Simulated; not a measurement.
# The substitutional impurity Ag_Si in SiC (P6_3mc) at charge −1, part 2 of 2

How does the lattice of SiC (P6_3mc) respond to Ag_Si at charge −1, and which states lie at the filling edge? The model is a cell of 108 host atoms with 1 Si taken out and 1 Ag put in.

Plane-wave PAW DFT, r2SCAN; relaxation and single points of a defect supercell at fixed charge in a uniform background.

So far: Starting point; Relaxation, r2SCAN.

## 2. Relaxation, r2SCAN (continued)

Level of this step: plane-wave PAW DFT, r2SCAN; relaxation of all atoms of a defect supercell at fixed charge in a uniform background; PAW set soft_1.

Step by step:

```tsv
step	energy less that of the first step (eV)	largest force component (eV/Å)
1	0.0000	6.8086
2	-4.7548	2.6363
3	-6.1467	1.0733
4	-6.2646	0.4703
5	-6.2798	0.3402
6	-6.2988	0.0190
7	-6.2988	0.0195
```

The atoms that moved most (Å, from the sites as typed, ahead of the random displacement, the mean shift of all atoms taken out):

```tsv
atom	dx	dy	dz	length
C107	0.186	0.147	0.076	0.249
C59	-0.032	-0.231	0.066	0.242
C104	-0.010	-0.003	-0.235	0.235
C71	-0.185	0.109	0.083	0.230
C33	0.019	0.008	0.035	0.041
Ag101	0.030	-0.012	0.016	0.036
C45	0.003	-0.016	0.031	0.035
C69	-0.006	0.005	0.032	0.033
```

The largest force component ends at 0.0195 eV/Å, within the tolerance of 0.02 eV/Å. The energy fell by 6.30 eV, counted from the randomly displaced start.

Neighbours of Ag101 at the end:

```tsv
atom	distance (Å)
C107	2.109
C59	2.110
C71	2.142
C104	2.145
Si29	3.040
Si89	3.046
Si51	3.071
Si99	3.072
Si5	3.088
Si53	3.097
Si98	3.102
Si63	3.111
Si50	3.115
Si77	3.116
Si65	3.119
```

## 3. Levels and charges at this geometry

The relaxed structure is kept and the sampling changed to a 2×2×2 shifted mesh. This run also reports how far each state near the gap is spread, and the spin density at the nuclei.

The sampling is now a 2×2×2 shifted mesh.

Contents of qm1_M2.point/input.yaml:

```yaml
crystal:
  checkpoint: "../qm1_M2.relax.run"
  host: checkpoint
total_charge: -1
basis:
  ecutwfc: 500
  xc_grid: 2
hamiltonian:
  xc: r2scan
  pseudopotentials: { kind: paw, paw: { folder: soft_1 } }
kpoints:
  mp_grid: { grid: [2, 2, 2], shift: [0.5, 0.5, 0.5] }
magnetization:
  spin_polarized: true
  initial_magnetization: 2
  spin_locking: { lock_magnetization: hard }
scf:
  occupations: { method: fermi_dirac, width: 0.01 }
  max_iter: 80
output:
  forces: true
  eigenvalues: true
  charged_corrections:
    epsilon: [7.09, 7.09, 7.35]
    static_epsilon: [10.43, 10.43, 10.95]
    defect_position: [0.666667, 0.666667, 0.499722]
  eigenstates: { localisation: true }
  populations: true
  efg: {}
checkpoint:
  read: "../qm1_M2.relax.run"
  write: "../qm1_M2.point.run"
  compress: false
  write_wavefunctions: false
  write_every: 100000
```

Run with:

```sh
$ dft run input.yaml --threads 8 --pin off --max-ram 15073MiB --backend cpu --events-out ev --progress --plain --runs-dir out
```

Numbers of over 12 decimals in the logs are rounded to 6 here.

What it wrote:

```text
[...]
crystal.checkpoint: the structure is that of <dir>, a `relax` run, at its step 7: its result, under r2scan at a charge of -1 e; 108 atoms read, 0 with a starting moment; crystal.structure_sha256 for this input is
Ag: output.efg is read without spin–orbit coupling, which moves field gradients at and beside such atoms by some per cent and up to a factor of two; PAW files take it under magnetization.noncollinear and magnetization.spin_orbit
[...]
Crystal: 108 atoms, lattice volume = 1116.095 Å³
Basis set: ecut = 500 eV, 28399 PW (Γ), exchange–correlation on 144×144×240 points (8 copies of the dense FFT grid, shifted against one another)
Bands: 333, of which v1, the nominal top of the filled ones, is band 224 counted from 1 (223 counted from 0)
Symmetry: 1 space group operations
[...]
k-points: 4 of 8 (time reversal used)
[...]
Stability of the state it starts from, as read at its close in the collinear treatment: not read, because the mixer in use, unlike msr1, does not test its closes by its own steps (another_mixer); its run was given moments
Starting moments: Σ|m| = 2 μB on 108 of 108 sites; this step starts from the density that it was given
[...]
SCF iter  12: F=-55079.421232 eV  HF=-55079.421232 eV  |F-HF|=3.68e-9  |Δ(HF+E_count)|=   1.86e-8  Δρ=9.49e-7 (↑8.28e-7 ↓9.49e-7)  dr2=2.70e-8  dr2_τ=1.80e-10  dr2_m=5.42e-10  M=2.000 μB ∫|m|=2.137 μB  ethr=1.16e-11  ⟨swp⟩=3.2  Hψ=5917  notcnv=0
SCF 1 converged in 12 iterations: F = -55079.421232 eV  dr2 = 2.70e-8
[...]
this state was not tested for a lower state beside it, because the mixer in use, unlike msr1, does not test its closes by its own steps (another_mixer; see scf.mixing.algorithm and scf.lower_state_search)
SCF converged after 12 iterations
Magnetization: 2.0000 μB (225.0000 up, 223.0000 down)
Absolute magnetization: 2.1428 μB (∫|ρ↑−ρ↓|, with the PAW one-centre terms)
[...]
Per-site moments (μB) at R_I (Å): [(-1.7940086634567136e-5, 0.776081), (-0.0002558, 0.775234), (-0.000670234, 0.776135), [... 105 left out ...]
Free energy (F): -55079.421232 eV
[...]
Internal energy: -55079.420754 eV  (E = F + TS)
E sigma→0 (E₀):  -55079.420993 eV
Entropy (-TS):   -0.000478 eV (-0.004 meV/atom)
Fermi energy:    10.724614 (↑ 11.339684, ↓ 10.724614) eV
[...]
--- Forces (eV/Å), atoms counted from 1 ---
  atom   1  Si     0.05374329    -0.02669149     0.07090716
  atom   2  Si    -0.05100117     0.03169779    -0.00356297
  [... 26 atoms left out ...]
  atom  29  Si     0.17585775    -0.17033891    -0.14533695
  [... 21 atoms left out ...]
  atom  51  Si     0.05507515    -0.00162811     0.12445372
  [... 7 atoms left out ...]
  atom  59  C      0.39486061     0.04671471     0.48109879
  [... 5 atoms left out ...]
  atom  65  Si     0.07704783     0.05418262    -0.08783435
  [... 5 atoms left out ...]
  atom  71  C     -0.10196289     0.04176075     0.10353743
  [... 5 atoms left out ...]
  atom  77  Si    -0.00534997    -0.08960067    -0.10331908
  [... 11 atoms left out ...]
  atom  89  Si     0.21064912    -0.05580277    -0.12787242
  [... 11 atoms left out ...]
  atom 101  Ag    -0.15391972     0.08519383    -0.16712095
  [... 2 atoms left out ...]
  atom 104  C      0.02636829     0.04591480    -0.17177730
  [... 2 atoms left out ...]
  atom 107  C      0.17553495    -0.39994730     0.40171762
  [... 1 atom left out ...]
  max |Σ_I F_I| component: 4.42e-2 eV/Å
--- PAW observables at the nuclei: V_zz in 10²¹ V/m², potentials from the cell's mean, atoms counted from 1 ---
  [... 56 lines on atoms farther from the defect left out ...]
  atom  29  Si V_zz =    -1.649221   η = 0.3136   by run symmetry: allowed
            electrostatic potential = -1361.880310 V   contact ρ = 12850.760814 e/Å³   contact ρ_s (e/Å³): all electrons -0.034463, valence -0.027670
  [... 42 lines on atoms farther from the defect left out ...]
  atom  51  Si V_zz =    -1.603581   η = 0.1044   by run symmetry: allowed
[...]
atom  59  C  V_zz =    +1.243743   η = 0.1851   by run symmetry: allowed
[...]
atom  65  Si V_zz =    -1.276851   η = 0.1682   by run symmetry: allowed
[...]
atom  71  C  V_zz =    +2.247169   η = 0.0721   by run symmetry: allowed
[...]
atom  77  Si V_zz =    -1.273986   η = 0.1786   by run symmetry: allowed
[...]
atom  89  Si V_zz =    -1.596457   η = 0.3012   by run symmetry: allowed
[...]
atom 101  Ag V_zz =    +8.129508   η = 0.3535   by run symmetry: allowed
[...]
atom 104  C  V_zz =    +1.023379   η = 0.0726   by run symmetry: allowed
[...]
atom 107  C  V_zz =    +1.084565   η = 0.1830   by run symmetry: allowed
[...]
F Makov-Payne    = n/a  (the rows are of the electrons' constant alone; dft place-levels tells what screens the charge)
[...]
--- Band table (eV; the first three rows and the last of 8) ---
[...]
[... further k-points left out ...]
--- Löwdin populations: 108 sites ---
  site symbol       q [e]    m [muB]
     0     Si      2.9390    -0.0000
     1     Si      2.9406    -0.0005
  [... 26 atoms left out ...]
    28     Si      2.9593    -0.0033
  [... 21 atoms left out ...]
    50     Si      2.9614    -0.0071
  [... 7 atoms left out ...]
    58      C      5.0143     0.3209
  [... 5 atoms left out ...]
    64     Si      2.9531    -0.0110
  [... 5 atoms left out ...]
    70      C      4.9456     0.4620
  [... 5 atoms left out ...]
    76     Si      2.9535    -0.0107
  [... 11 atoms left out ...]
    88     Si      2.9588    -0.0043
  [... 11 atoms left out ...]
   100     Ag     18.0533     0.2077
  [... 2 atoms left out ...]
   103      C      5.0245     0.2654
  [... 2 atoms left out ...]
   106      C      5.0268     0.2948
  [... 1 atom left out ...]
  spilling = 0.010194 (of n_electrons = 448.000000)
```

Run time: 4.1 min. Hardware: 8 threads of Arm Neoverse V2, shared host; peak memory 11 GiB; 32 min of CPU time.

The column dr2 measures how far the density is from self-consistency, as an energy; F and HF (Harris–Foulkes) agree once it is small.

Under r2SCAN at a 2×2×2 shifted mesh the largest force component on this structure is 0.51 eV/Å, so it isn't at rest in these settings.

From eigenstates.tsv, first k-point; energies on the run's zero. The participation number counts the atoms that a state is spread over, of 108; bands count from 0.

```tsv
spin	band	energy (eV)	occupation	participation	largest share on	share
down	217	8.879	1.00	70.7	C104	0.04
down	218	8.941	1.00	74.4	C8	0.03
down	219	9.018	1.00	69.9	C92	0.04
down	220	9.110	1.00	66.3	C11	0.04
down	221	9.194	1.00	80.2	C8	0.02
down	222	10.343	1.00	8.4	Ag101	0.21
down	223	10.774	0.01	8.4	C104	0.27
down	224	11.017	0.00	8.1	C71	0.27
down	225	12.398	0.00	78.1	Si76	0.02
down	226	12.459	0.00	73.3	Si4	0.03
down	227	12.723	0.00	81.2	Si39	0.02
up	219	8.989	1.00	69.6	C92	0.04
up	220	9.066	1.00	72.2	C93	0.03
up	221	9.162	1.00	79.3	C8	0.02
up	222	9.839	1.00	9.1	Ag101	0.22
up	223	10.225	1.00	9.9	C71	0.22
up	224	10.306	1.00	10.2	C104	0.20
up	225	12.387	0.00	79.3	Si76	0.02
up	226	12.440	0.00	76.5	Si4	0.03
up	227	12.707	0.00	82.6	Si39	0.02
up	228	12.778	0.00	70.2	Si15	0.03
up	229	12.994	0.00	98.2	Si18	0.02
```

Under r2SCAN at the first k-point of a 2×2×2 shifted mesh, the highest filled state is spin down, spread over 8 of 108 atoms, and the lowest empty one, 0.43 eV above it, is spin down, spread over 8 of 108 atoms.

Valence electrons by atom (Löwdin), nearest atoms first, with the excess over far atoms of the same element, which can also hold differences between inequivalent host sites (the log counts sites from 0):

```tsv
atom	distance from the centre (Å)	electrons	excess
Ag101	0.03	18.053	-
C71	2.12	4.946	-0.037
C59	2.12	5.014	0.032
C107	2.13	5.027	0.045
C104	2.13	5.025	0.042
Si29	3.07	2.959	0.010
Si89	3.07	2.959	0.010
Si51	3.09	2.961	0.012
```

The largest moments in the atoms' spheres: C71 0.24, Ag101 0.22, C59 0.16, C107 0.15, C104 0.14, C47 0.05 μB.

Isotropic hyperfine couplings from the contact spin densities (Fermi contact term with core polarisation, no dipolar part), the largest:

```tsv
atom	isotope	distance from the centre (Å)	contact spin density (e/Å³)	A (MHz)
Ag101	107Ag	0.03	-2.33	31.3
C71	13C	2.12	0.369	30.7
C59	13C	2.12	0.215	17.9
C104	13C	2.13	0.210	17.5
C107	13C	2.13	0.191	15.9
C47	13C	4.74	0.160	13.3
C35	13C	4.74	0.159	13.2
Si63	29Si	3.10	-0.133	8.8
Si65	29Si	3.09	-0.122	8.0
Si77	29Si	3.09	-0.117	7.7
```

From the caveats of place-levels on the r2SCAN run of this state at a 2×2×2 shifted mesh, each cut to its opening words:

- charge −1 (2 μB): it parts from the run at its places by a charge that spreads by about 1.5 Å along one vector (1.4 Å or more is wide), by its potential at epsilon [7.09, 7.09, [...]
- charge −1 (2 μB): the host's ions (past the first shell or, of a walk that freed a part, those that it held) aren't shown at rest: they stand up to 0.039 Å off their sites, 0.59 [...]
- charge −1 (2 μB): its sublattices stand up to 0.0084 Å off the host's, which by the two runs' forces adds about +0.01 eV to its energy against the host's, and moves the band [...]
- charge −1 (2 μB): flagged: stability check not made

## 4. Results

```yaml
charge: −1
total_moment: 2.00 μB, locked in the input
energy_gained_in_the_first_finished_relaxation_of_this_state_as_set_up: 6.30 eV, from the randomly displaced start
largest_displacement_from_the_ideal_sites: 0.25 Å
neighbours_of_ag101: C 2.11, C 2.11, C 2.14, C 2.15, Si 3.04, Si 3.05, Si 3.07, Si 3.07, Si 3.09, Si 3.10, Si 3.10 Å
correction_by_place_levels_image_charge_and_alignment_r2scan: 0.02 eV
move_of_ag101_off_its_site: 0.04 Å
highest_filled_state_at_the_first_k_point: spin down, spread over 8 of 108 atoms
lowest_empty_state_at_the_first_k_point: 0.43 eV above it, spin down, spread over 8 of 108 atoms
largest_moment_in_an_atom_s_sphere: 0.24 μB on C71; 1 other comes within a tenth of that
```

At charge −1 the cell relaxes by 6.30 eV from its start (a figure that depends in part on that start) in its first finished relaxation; after the last one (r2SCAN) atoms stand up to 0.25 Å from the ideal sites; at the first k-point the highest filled state is spread over 8 of 108 atoms and the lowest empty one lies 0.43 eV above it. place-levels (r2SCAN) holds charge −1 at 2 μB (lowest) and 0 μB (0.23 eV over the lowest), and puts (0/−1) at 1.05 eV above the valence top, with a gap of 2.37 eV. The energy fell by 6.299 eV from the randomly displaced start; against the sites as typed, C107 ends farthest off, by 0.25 Å, once the mean shift is taken out. Against a neutral run at the same places, place-levels reads the difference in charge as wide (1.47 Å where it is widest against the cell, wide from 1.39 Å); the carrier so read can be that of either run. What this leaves open: r2SCAN makes the gap too small and tends to spread out bound carriers; spin–orbit coupling, which can matter with heavy atoms, is left out; force components of up to 0.51 eV/Å remain in a run at the final settings.

[Logs are printed without paths, hosts, clocks, repeated set-up lines and the standing remarks that a program may print on its own settings, such as how far it seeks lower states.]

[Hosts, paths, dates, database ids (printed as entryN), source tags and the programs' standing remarks are cut or masked in the printed files.]

[A defect's name tells the site on which it was built; relaxed atoms can leave that site.]

[For some hosts the program warned that the k-mesh of the response run may be too coarse for force constants and the static dielectric constant; such warnings are not shown here.]
